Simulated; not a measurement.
# Sharvin conductance of Au (Fm-3m), part 2 of 2

Aim: how many channels does Au (Fm-3m) offer at the Fermi level, and how does that depend on direction?

unnamed code; plane-wave DFT, PBE, JTH PAW files; ballistic transport by layer matching (Landauer), zero bias.

So far, lead conductance per cell (G₀): step 3 (current along the normal of (100)) 0.949.

## Step 5: Current along the normal of (111)

The cell is set up so that its first two vectors span the (111) plane. A perfect crystal passes every channel, so the count of right-moving states at the Fermi level is the result.

System of this step: Au. Symmetry: Fm-3m, No. 225, cubic system. The conventional cell has a = 4.070 Å, b = 4.070 Å, c = 4.070 Å, α = 90.00°, β = 90.00°, γ = 90.00°. Nearest to Au lie 12 Au at 2.88 Å. built on the (1 1 1) plane.

File input.yaml:

```yaml
crystal:
  lattice:
    - [2.8779245994, 0.0, 0.0]
    - [-1.4389622997, 2.4923558133, 0.0]
    - [0.0, 0.0, 7.0494467868]
  atoms:
    - { symbol: Au, position: [0.0, 0.0, 0.0] }
    - { symbol: Au, position: [0.3333333333, 0.6666666667, 0.3333333333] }
    - { symbol: Au, position: [0.6666666667, 0.3333333333, 0.6666666667] }
hamiltonian:
  xc: pbe
  pseudopotentials: { kind: paw, source: jth }
scf:
  occupations: { method: fermi_dirac, width: 0.1 }
kpoints:
  mp_grid: { grid: [16, 16, 6] }
output:
  transmission:
    leads: [[0, 0]]
    kmesh: [34, 34]
    e_range: [-0.27, 0.27]
    de: 0.036
```

Launch:

```console
dft run input.yaml --threads 2 --pin off --max-ram 4096MiB --backend cpu --events-out ev --progress --plain --runs-dir out
```

Numbers of over 12 decimals in the logs are rounded to 6 here.

Output:

```text
[...]
Crystal: 3 atoms, lattice volume = 50.564 Å³
Basis set: ecut = 750 eV, 2287 PW (Γ)
Bands: 21, of which v1, the nominal top of the filled ones, is band 17 counted from 1 (16 counted from 0)
Symmetry: 36 space group operations
[...]
k-points: 162 of 1536
[...]
SCF iter   1: F=—  HF=-31639.147106 eV  |F-HF|=—  |Δ(HF+E_count)|=         —  Δρ=6.07e-2  dr2=2.08e0  ethr=3.10e-3  ⟨swp⟩=7.8  Hψ=24487  notcnv=0
[...]
SCF iter   8: F=-31638.391138 eV  HF=-31638.391138 eV  |F-HF|=2.61e-9  |Δ(HF+E_count)|=   1.19e-7  Δρ=7.70e-6  dr2=1.56e-8  ethr=3.03e-10  ⟨swp⟩=6.2  Hψ=14167  notcnv=0
SCF 1 converged in 8 iterations: F = -31638.391138 eV  dr2 = 1.56e-8
[...]
transmission: 144 of 1368 steps passed
transmission: 276 of 1368 steps passed
[...]
transmission: 1368 of 1368 steps passed
SCF converged after 8 iterations
Free energy (F): -31638.391138 eV
[...]
Internal energy: -31638.363077 eV  (E = F + TS)
E sigma→0 (E₀):  -31638.377107 eV
Entropy (-TS):   -0.028061 eV (-9.354 meV/atom)
Fermi energy:    16.346500 eV
[...]
--- Band table (eV; the first three rows and the last of 162) ---
  k-point 0: bands = [... 13 lower, 13.1322, 13.7561, 13.7561, 13.7561, 13.7561, 24.3092, 24.3092, 31.5275]
  k-point 1: bands = [... 13 lower, 13.4181, 13.4389, 13.4389, 14.0594, 14.0594, 22.1708, 26.5487, 31.2757]
  k-point 2: bands = [... 13 lower, 13.1921, 13.1921, 14.2762, 14.2762, 14.6494, 20.3422, 28.7676, 30.9633]
  k-point 161: bands = [... 13 lower, 14.2277, 14.3804, 19.0997, 19.0997, 20.0094, 20.6958, 20.6958, 21.2439]
--- Transmission ---
  basis      : 109 plane waves across, 12 finite elements along
  points     : 114, standing for a mesh of 34 x 34
[...]
crystal 0  : Au3, at the sites [0, 0], period 7.0494 Å: whole cells are its period
[...]
filled         : 27.5 meV under the level at which it is neutral
    channels       : 7.811419e-1 a spin
[...]
slowest decay  : 0.0399 /Å at (0.0588, 0.0294)
```

Elapsed: 2 min, on 2 threads of Intel Xeon Platinum 8488C (Sapphire Rapids), shared host; peak memory 0.56 GiB; 3.9 min of CPU time.

This step gave:

```yaml
free_energy: -31638.3911 eV
energy_at_zero_smearing: -31638.3771 eV
fermi_energy: 16.35 eV
cell_area: 7.173 Å²
ballistic_conductance_of_the_lead: 8.46e14 S/m²
estimated_errors_of_the_lead_s_conductance: 0, 3.3, 0 % (band edges, k-mesh, distance from neutral)
lead_conductance_per_cell: 0.7832 G₀
```

Per spin. Table of open channels, zone mean, lead by energy, zero at the Fermi level:

```csv
energy (eV),"open channels, zone mean, lead"
-0.270,0.781
-0.234,0.781
-0.198,0.781
-0.162,0.781
-0.126,0.792
-0.090,0.792
-0.054,0.792
-0.018,0.781
0.018,0.781
0.054,0.781
0.090,0.792
0.126,0.792
0.162,0.812
0.198,0.833
0.234,0.833
0.270,0.833
```

Open channels over k1 and k2. At -0.0180 eV from the Fermi level (the log's summary may quote the solved energy on the other side of it).

Values, 12 rows by 16 columns, each cell a mean:
```
1.00 1.00 1.00 1.00 1.00 1.00 1.00 1.00 1.00 0.88 0.00 0.00 0.00 0.00 0.00 0.50
1.00 1.00 1.00 1.00 1.00 1.00 1.00 1.00 1.00 0.99 0.65 0.07 0.00 0.00 0.00 0.00
1.00 1.00 1.00 1.00 1.00 1.00 1.00 1.00 1.00 1.00 1.00 0.83 0.21 0.00 0.00 0.00
1.00 1.00 1.00 1.00 1.00 1.00 1.00 1.00 1.00 1.00 1.00 1.00 0.95 0.41 0.01 0.00
1.00 1.00 1.00 1.00 1.00 1.00 0.98 0.61 0.94 1.00 1.00 1.00 1.00 1.00 0.65 0.41
1.00 1.00 1.00 1.00 1.00 1.00 0.73 0.02 0.02 0.71 1.00 1.00 1.00 1.00 1.00 1.00
1.00 1.00 1.00 1.00 1.00 1.00 1.00 0.50 0.14 0.26 1.00 1.00 1.00 1.00 1.00 1.00
0.50 0.10 0.68 1.00 1.00 1.00 1.00 1.00 0.97 0.98 1.00 1.00 1.00 1.00 1.00 1.00
0.47 0.00 0.02 0.45 0.96 1.00 1.00 1.00 1.00 1.00 1.00 1.00 1.00 1.00 1.00 1.00
0.47 0.00 0.00 0.00 0.24 0.86 1.00 1.00 1.00 1.00 1.00 1.00 1.00 1.00 1.00 1.00
0.50 0.00 0.00 0.00 0.00 0.08 0.72 1.00 1.00 1.00 1.00 1.00 1.00 1.00 1.00 1.00
0.98 0.50 0.35 0.35 0.35 0.35 0.62 1.00 1.00 1.00 1.00 1.00 1.00 1.00 1.00 1.00
```
Columns: k1 (b1) from -0.5 to 0.471; rows upwards: k2 (b2) from -0.5 to 0.471.

K parallel (0, 0); listed up to 1.5 Å⁻¹. The Im kz of the slowest decaying states by energy, zero at the Fermi level:

```csv
energy (eV),decay 1 (Å⁻¹),decay 2 (Å⁻¹),decay 3 (Å⁻¹),decay 4 (Å⁻¹)
-0.270,0.124,0.576,0.888,0.950
-0.234,0.126,0.581,0.889,0.952
-0.198,0.128,0.585,0.890,0.955
-0.162,0.130,0.589,0.891,0.958
-0.126,0.132,0.593,0.892,0.960
-0.090,0.133,0.597,0.893,0.962
-0.054,0.135,0.601,0.894,0.965
-0.018,0.137,0.604,0.895,0.967
0.018,0.138,0.608,0.896,0.970
0.054,0.140,0.612,0.897,0.972
0.090,0.141,0.615,0.898,0.974
0.126,0.142,0.619,0.899,0.976
0.162,0.143,0.622,0.900,0.978
0.198,0.144,0.625,0.901,0.981
0.234,0.146,0.629,0.901,0.983
0.270,0.147,0.632,0.902,0.985
```

The ballistic conductance of the lead is 8.5e14 S/m², 8.1 % under the 9.2e14 S/m² of the last finished run.

## Step 6: Sums over the Fermi surface

This step: plane-wave DFT, PBE, JTH PAW files; ballistic transport by layer matching (Landauer), zero bias; Drude sums at 300 K from the states by energy.

Numbers from this step:

| Quantity | Value |
| --- | --- |
| neutral level | -0.05922 eV from the run's Fermi level |
| DOS at the Fermi level | 0.2785 states/eV a cell |
| DOS at the Fermi level per atom | 0.2785 states/eV an atom |
| plasma energies | 9.018, 9.018, 9.018 eV |
| r.m.s. Fermi speed | 1372368 m/s |
| resistivity × relaxation time, principal values | 6.02e-22, 6.02e-22, 6.02e-22 Ω m s |
| resistivity × relaxation time | 6.02e-22 Ω m s |

Conductivity over relaxation time, 300 K, Cartesian axes of the cell (S/(m s)):

```
1662099999999999868928                      0                      0
                     0 1662099999999999868928                      0
                     0                      0 1662099999999999868928
```

The density of states, thermal kernel of 300 K by energy, zero at the neutral level; read off at these points:

```csv
energy (eV),"density of states, thermal kernel of 300 K (states/eV a cell)"
-1.50,0.281
-1.35,0.279
-1.20,0.278
-1.05,0.281
-0.95,0.282
-0.80,0.281
-0.65,0.281
-0.50,0.281
-0.35,0.280
-0.20,0.280
-0.05,0.279
0.00,0.279
0.05,0.278
0.20,0.277
0.35,0.276
0.50,0.276
0.65,0.275
0.80,0.274
0.95,0.276
1.00,0.277
1.05,0.276
1.20,0.273
1.35,0.270
1.50,0.266
```

The squared plasma energy, xx = yy = zz by chemical potential, zero at the neutral level:

```csv
chemical potential (eV),"squared plasma energy, xx = yy = zz (eV²)"
-1.50,47.3
-1.40,49.9
-1.30,52.5
-1.20,55.1
-1.10,57.7
-1.00,60.3
-0.90,62.8
-0.80,65.2
-0.65,68.6
-0.55,70.8
-0.45,72.9
-0.35,74.9
-0.25,76.8
-0.15,78.7
-0.05,80.5
0.00,81.3
0.05,82.2
0.15,83.8
0.25,85.4
0.35,86.8
0.45,88.2
0.55,89.6
0.65,90.8
0.80,92.5
0.90,93.5
1.00,94.4
1.10,95.2
1.20,95.9
1.30,96.4
1.40,96.8
1.50,97.1
```

The last column is rho x lambda for a spherical Fermi surface alone. Sharvin, by row:

```csv
run,G per area (S/m²),0.75 / (G per area) (Ω m²)
hkl100,8.88e14,8.45e-16
hkl110,9.20e14,8.15e-16
hkl111,8.46e14,8.87e-16
```

## Step 7: Results

| Item | Value |
| --- | --- |
| Sharvin conductance along the normal of (100) | 8.9e14 S/m² |
| Sharvin conductance along the normal of (110) | 9.2e14 S/m² |
| Sharvin conductance along the normal of (111) | 8.5e14 S/m² |
| DOS at the Fermi level per atom | 0.279 states/eV an atom |
| r.m.s. Fermi speed | 1.4e6 m/s |
| resistivity × relaxation time | 6.0e-22 Ω m s |

**Reading.** Au (Fm-3m) conducts ballistically at 0.85 to 0.92×10¹⁵ S/m², near copper's free-electron value, G0 k_F²/4π = 1.14×10¹⁵ S/m² for k_F = 1.36 Å⁻¹. The mean over these directions is 0.88×10¹⁵ S/m²; for a spherical Fermi surface 3/(4 G/A) would give ρλ = 8.5×10⁻¹⁶ Ω m², and narrow wires want a small ρλ. The best direction conducts 8.8 % more than the worst, well beyond the error estimate of up to 3.7 % for each. With the measured resistivity, 2.271 µΩ cm at 300 K (CRC Handbook of Chemistry and Physics, 84th ed., 2003, Electrical Resistivity of Pure Metals), ρτ gives a relaxation time of 26 fs and a mean free path near 36 nm. A ballistic conductance counts channels; it says nothing of how often electrons scatter. Spin-orbit coupling is left out, which matters for Au. 1 further run is left out: refused by the program, or repeats without effect or without named leads.

[Logs are printed without paths, hosts, clocks, repeated set-up lines and the standing remarks that a program may print on its own settings, such as how far it seeks lower states.]

[Hosts, paths, dates, database ids (printed as entryN), source tags and the programs' standing remarks are cut or masked in the printed files.]
